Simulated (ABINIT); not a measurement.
**Quasiparticle gap of TaAlO4 (Cmmm) in ABINIT**

Wanted: ground state, empty states, screening and self-energy for TaAlO4 (Cmmm).

Program: ABINIT 10.8.3. Level of theory: LDA and many-body steps on it, plane waves. Results are calculated unless marked as measured.

### 1. The structure

Symmetry: Cmmm, No. 65, orthorhombic system. The conventional cell has a = 6.449 Å, b = 6.560 Å, c = 3.014 Å, α = 90.00°, β = 90.00°, γ = 90.00°. Nearest to Ta lie 6 O at 1.99 to 2.00 Å. Nearest to Al lie 6 O at 1.95 to 1.96 Å. O has 2 Al at 1.95 Å and 1 Ta at 1.99 Å nearest. Nearest to O lie 1 Al at 1.96 Å and 2 Ta at 2.00 Å. Farther neighbours and most contacts between anions are not listed.

The cell and positions are those that the Materials Project relaxed with its own functionals (PBE, PBE+U or r2SCAN), kept fixed. Spin-orbit coupling is left out unless a step names it.

### 2. Ground state

This step: ABINIT 10.8.3; DFT, LDA, plane waves, norm-conserving pseudopotentials.

The ground-state density comes first.

Input file run.abi:

```
acell 3*1.0 Angstrom
rprim 
  3.224356000000 -3.279989000000 0.000000000000
  3.224356000000 3.279989000000 0.000000000000
  0.000000000000 0.000000000000 3.013948000000
ntypat 3
znucl 73 13 8
natom 6
typat 1 2 3 3 3 3
xred 
  0.000000000000 0.000000000000 0.000000000000
  0.500000000000 0.500000000000 0.500000000000
  0.691802000000 0.691802000000 0.000000000000
  0.798437000000 0.201563000000 0.500000000000
  0.201563000000 0.798437000000 0.500000000000
  0.308198000000 0.308198000000 0.000000000000
pp_dirpath "pseudos"
pseudos "Ta.upf, Al.upf, O.upf"
ecut 36
ngkpt 4 4 6
nshiftk 1
shiftk 0 0 0
kptopt 1
chksymbreak 0
nband 27
occopt 1
tolvrs 1e-10
nstep 60
prtwf 0
optforces 0
optstress 0
indata_prefix "in"
outdata_prefix "out"
tmpdata_prefix "tmp"
```

Command:

```console
$ OMP_NUM_THREADS=1 mpirun -n 8 abinit run.abi > log
```

Numbers of over 12 decimals in the logs are rounded to 6 here.

The program printed:

```text
.Version 10.8.3 of ABINIT. v10.8.2 released Aug 2026.

 Symmetries : space group Cm m m (# 65); Bravais oC (1-face-center ortho.)
================================================================================
 Values of the parameters that define the memory need of the present run
     intxc =       0    ionmov =       0      iscf =       7    lmnmax =       8
     lnmax =       8     mgfft =      48  mpssoang =       4    mqgrid =    3001
     natom =       6  nloc_mem =       1    nspden =       1   nspinor =       1
    nsppol =       1      nsym =       8    n1xccc =    2501    ntypat =       3
    occopt =       1   xclevel =       1
-    mband =          27        mffmem =           1         mkmem =           4
       mpw =        4459          nfft =       73728          nkpt =          28
================================================================================
  Rough estimation (10% accuracy) of disk space for files :
================================================================================

--------------------------------------------------------------------------------
------------- Echo of variables that govern the present computation ------------
--------------------------------------------------------------------------------
 -outvars: echo values of preprocessed input variables --------
            acell      1.8897261259E+00  1.8897261259E+00  1.8897261259E+00 Bohr

      chksymbreak           0
             ecut      3.60000000E+01 Hartree
-          fftalg         312

              ixc       -1012
              kpt      0.00000000E+00  0.00000000E+00  0.00000000E+00
                       2.50000000E-01  0.00000000E+00  0.00000000E+00
                       5.00000000E-01  0.00000000E+00  0.00000000E+00
                       2.50000000E-01  2.50000000E-01  0.00000000E+00
                       5.00000000E-01  2.50000000E-01  0.00000000E+00
                      -2.50000000E-01  2.50000000E-01  0.00000000E+00
                       5.00000000E-01  5.00000000E-01  0.00000000E+00
                       0.00000000E+00  0.00000000E+00  1.66666667E-01
                       2.50000000E-01  0.00000000E+00  1.66666667E-01
   [... 17 further rows ...]
                      -2.50000000E-01  2.50000000E-01  5.00000000E-01
                       5.00000000E-01  5.00000000E-01  5.00000000E-01
         kptrlatt        4    0    0      0    4    0      0    0    6
          kptrlen      3.41732177E+01
P           mkmem           4
            natom           6
            nband          27
            ngfft          48      48      32
             nkpt          28
            nstep          60
             nsym           8
           ntypat           3
              occ      2.000000  2.000000  2.000000  2.000000  2.000000  2.000000
                       2.000000  2.000000  2.000000  2.000000  2.000000  2.000000
                       2.000000  2.000000  2.000000  2.000000  2.000000  2.000000
                       2.000000  2.000000  0.000000  0.000000  0.000000  0.000000
[...]
optforces           0
        optstress           0
            prtwf           0
            rprim      3.2243560000E+00 -3.2799890000E+00  0.0000000000E+00
[...]
spgroup          65

           tolvrs      1.00000000E-10

             xred      0.0000000000E+00  0.0000000000E+00  0.0000000000E+00
[...]
znucl       73.00000   13.00000    8.00000

================================================================================

 chkinp: Checking input parameters for consistency.

================================================================================
== DATASET  1 ==================================================================
-   mpi_nproc: 8, omp_nthreads: 1 (-1 if OMP is not activated)

--- !DatasetInfo
iteration_state: {dtset: 1, }
dimensions: {natom: 6, nkpt: 28, mband: 27, nsppol: 1, nspinor: 1, nspden: 1, mpw: 4459, }
cutoff_energies: {ecut:  36.0, pawecutdg:  -1.0, }
electrons: {nelect:   4.00000000E+01, charge:   0.00000000E+00, occopt:   1.00000000E+00, tsmear:   1.00000000E-02, }

 Real(R)+Recip(G) space primitive vectors, cartesian coordinates (Bohr,Bohr^-1):
 R(1)=  6.0931498 -6.1982809  0.0000000  G(1)=  0.0820594 -0.0806675  0.0000000
 R(2)=  6.0931498  6.1982809  0.0000000  G(2)=  0.0820594  0.0806675  0.0000000
 R(3)=  0.0000000  0.0000000  5.6955363  G(3)=  0.0000000  0.0000000  0.1755761
 Unit cell volume ucvol=  4.3020725E+02 bohr^3
 Angles (23,13,12)=  9.00000000E+01  9.00000000E+01  9.09801013E+01 degrees

 getcut: wavevector=  0.0000  0.0000  0.0000  ngfft=  48  48  32
         ecut(hartree)=     36.000   => boxcut(ratio)=   2.04496

--- Pseudopotential description ------------------------------------------------
- Ta Generated using ONCVPSP code by D. R. Hamann
- 73.00000  13.00000  180309                  znucl, zion, pspdat
12 -1012 3 -1 1432                            pspcod,pspxc,lmax,lloc,mmax
     nproj     2     2     2     2
  pspatm : epsatm=   21.65286212
         --- l  ekb(1:nproj) -->
[...]
pspatm: atomic psp has been read  and splines computed

- Al Generated using ONCVPSP code by D. R. Hamann
- 13.00000   3.00000  180309                  znucl, zion, pspdat
12 -1012 2 -1 1854                            pspcod,pspxc,lmax,lloc,mmax
     nproj     2     2     2     0
  pspatm : epsatm=    0.57439143
         --- l  ekb(1:nproj) -->
[...]
pspatm: atomic psp has been read  and splines computed

- O Generated using ONCVPSP code by D. R. Hamann
-  8.00000   6.00000  201201                  znucl, zion, pspdat
12 -1012 2 -1 926                             pspcod,pspxc,lmax,lloc,mmax
     nproj     2     2     1     0
  pspatm : epsatm=    6.27558587
         --- l  ekb(1:nproj) -->
[...]
2   -1.033686
 pspatm: atomic psp has been read  and splines computed

   1.89318388E+03                                ecore*ucvol(ha*bohr**3)
--------------------------------------------------------------------------------

_setup2: Arith. and geom. avg. npw (full set) are    4438.281    4438.268

================================================================================

--- !BeginCycle
iteration_state: {dtset: 1, }
solver: {iscf: 7, nstep: 60, nline: 4, wfoptalg: 0, }
tolerances: {tolvrs: 1.00E-10, }

     iter   Etot(hartree)      deltaE(h)  residm     vres2
 ETOT  1  -133.29444895521    -1.333E+02 1.336E-01 1.783E+03
 ETOT  2  -132.41358872311     8.809E-01 7.439E-02 5.030E+03
 ETOT  3  -133.87103628317    -1.457E+00 2.245E-02 1.891E+02
 ETOT  4  -133.88565980769    -1.462E-02 2.084E-02 9.359E+01
 ETOT  5  -133.89441473651    -8.755E-03 1.340E-02 3.118E+01
 ETOT  6  -133.90019680857    -5.782E-03 9.750E-03 5.253E-01
 ETOT  7  -133.90033106929    -1.343E-04 2.296E-03 7.893E-03
 ETOT  8  -133.90033215199    -1.083E-06 1.417E-03 1.496E-03
 ETOT  9  -133.90033275813    -6.061E-07 2.929E-03 3.853E-05
 ETOT 10  -133.90033276352    -5.392E-09 1.341E-03 1.581E-06
 ETOT 11  -133.90033276374    -2.246E-10 2.411E-03 8.294E-09
 ETOT 12  -133.90033276374    -9.379E-13 7.856E-04 2.059E-11

 At SCF step   12       vres2   =  2.06E-11 < tolvrs=  1.00E-10 =>converged.

--- !ResultsGS
iteration_state: {dtset: 1, }
comment   : Summary of ground state results
lattice_vectors:
- [  6.0931498,  -6.1982809,   0.0000000, ]
- [  6.0931498,   6.1982809,   0.0000000, ]
- [  0.0000000,   0.0000000,   5.6955363, ]
lattice_lengths: [   8.69167,    8.69167,    5.69554, ]
lattice_angles: [ 90.000,  90.000,  90.980, ] # degrees, (23, 13, 12)
lattice_volume:   4.3020725E+02
convergence: {deltae: -9.379E-13, res2:  2.059E-11, residm:  7.856E-04, diffor:  0.000E+00, }
etotal    :  -1.33900333E+02
entropy   :   0.00000000E+00
fermie    :   2.06010108E-01
cartesian_stress_tensor: null
pressure_GPa: null
xred      :
- [  0.0000E+00,   0.0000E+00,   0.0000E+00, Ta]
- [  5.0000E-01,   5.0000E-01,   5.0000E-01, Al]
- [  6.9180E-01,   6.9180E-01,   0.0000E+00,  O]
- [  7.9844E-01,   2.0156E-01,   5.0000E-01,  O]
- [  2.0156E-01,   7.9844E-01,   5.0000E-01,  O]
- [  3.0820E-01,   3.0820E-01,   0.0000E+00,  O]
cartesian_forces: null
force_length_stats: {min: null, max: null, mean: null, }

 Integrated electronic density in atomic spheres:
 ------------------------------------------------
 Atom  Sphere_radius  Integrated_density
[...]
================================================================================

 ----iterations are completed or convergence reached----

 Mean square residual over all n,k,spin=   20.751E-07; max=  78.564E-05
 reduced coordinates (array xred) for    6 atoms
[...]
0.691802000000      0.691802000000      0.000000000000
       0.798437000000      0.201563000000      0.500000000000
       0.201563000000      0.798437000000      0.500000000000
       0.308198000000      0.308198000000      0.000000000000
 rms dE/dt=  0.0000E+00; max dE/dt=  0.0000E+00; dE/dt below (all hartree)
    1       0.000000000000      0.000000000000      0.000000000000
    2       0.000000000000      0.000000000000      0.000000000000
    3       0.000000000000      0.000000000000      0.000000000000
    4       0.000000000000      0.000000000000      0.000000000000
    5       0.000000000000      0.000000000000      0.000000000000
    6       0.000000000000      0.000000000000      0.000000000000

 cartesian coordinates (angstrom) at end:
    1      0.000000     0.000000     0.000000
    2      3.224356     0.000000     1.506974
    3      4.461232     0.000000     0.000000
    4      3.224356    -1.957740     1.506974
    5      3.224356     1.957740     1.506974
    6      1.987480     0.000000     0.000000
 length scales=  1.889726125908  1.889726125908  1.889726125908 bohr
              =  1.000000000000  1.000000000000  1.000000000000 angstroms
 prteigrs : about to open file out_EIG
 Fermi (or HOMO) energy (hartree) =   0.20601   Average Vxc (hartree)=  -0.43499
 Eigenvalues (hartree) for nkpt=  28  k points:
 kpt#   1, nband= 27, wtk=  0.01042, kpt=  0.0000  0.0000  0.0000 (reduced coord)
  -2.29798   -1.07025   -1.06338   -1.06248   -0.48180   -0.41541   -0.40815   -0.37815
  -0.05854    0.01542    0.01570    0.02163    0.05679    0.10017    0.11018    0.12932
   0.15939    0.18623    0.18704    0.20601    0.26904    0.35367    0.38065    0.40975
   0.50853    0.51942    0.52532
 prteigrs : prtvol=0 or 1, do not print more k-points.

--- !EnergyTerms
iteration_state     : {dtset: 1, }
comment             : Components of total free energy in Hartree
kinetic             :  6.23378981972619E+01
hartree             :  3.00348977151322E+01
xc                  : -3.23521965484107E+01
Ewald energy        : -9.36141157945451E+01
psp_core            :  4.40063219848270E+00
local_psp           : -9.87299645671011E+01
non_local_psp       : -5.97748396456360E+00
total_energy        : -1.33900332763744E+02
total_energy_eV     : -3.64361367329961E+03
band_energy         : -1.23010032821475E+01

== END DATASET(S) ==============================================================
================================================================================

 -outvars: echo values of variables after computation  --------
           etotal     -1.3390033276E+02
            nband          27
             nkpt          28
          spgroup          65
 [... the other variables as echoed above ...]

 Calculation completed.
```

Elapsed: 26 s, on 8 MPI ranks of Arm Neoverse V1, shared host; peak memory 0.61 GiB.

Numbers from this step:

```yaml
total_energy: -3643.6137 eV
gap: 1.715 eV
k_of_the_valence_top: 0, 0, 0
k_of_the_conduction_bottom: 0, 0, 0
least_direct_gap: 1.715 eV
```

The gap is direct, at Γ.

(Part 1 of 3 ends here.)

[Paths, hosts, dates, memory and timing lines, banners, echoed tables and standing remarks are left out of the program output.]

[Logs are printed without paths, hosts, clocks, repeated set-up lines and the standing remarks that a program may print on its own settings, such as how far it seeks lower states.]

[Runs of the session that timed out or met a known fault of the program may be left out.]

[Hosts, paths, dates, database ids (printed as entryN), source tags and the programs' standing remarks are cut or masked in the printed files.]

[G0W0 gaps are taken among the corrected bands and points alone; a level outside them can change the order at an edge.]

[Where the unnamed code stands beside ABINIT at settings called matched, ABINIT's density can come from a denser mesh and the files from another edition; pairs whose starting gaps differed by over 0.03 eV were left out, so agreement reads better than it is.]
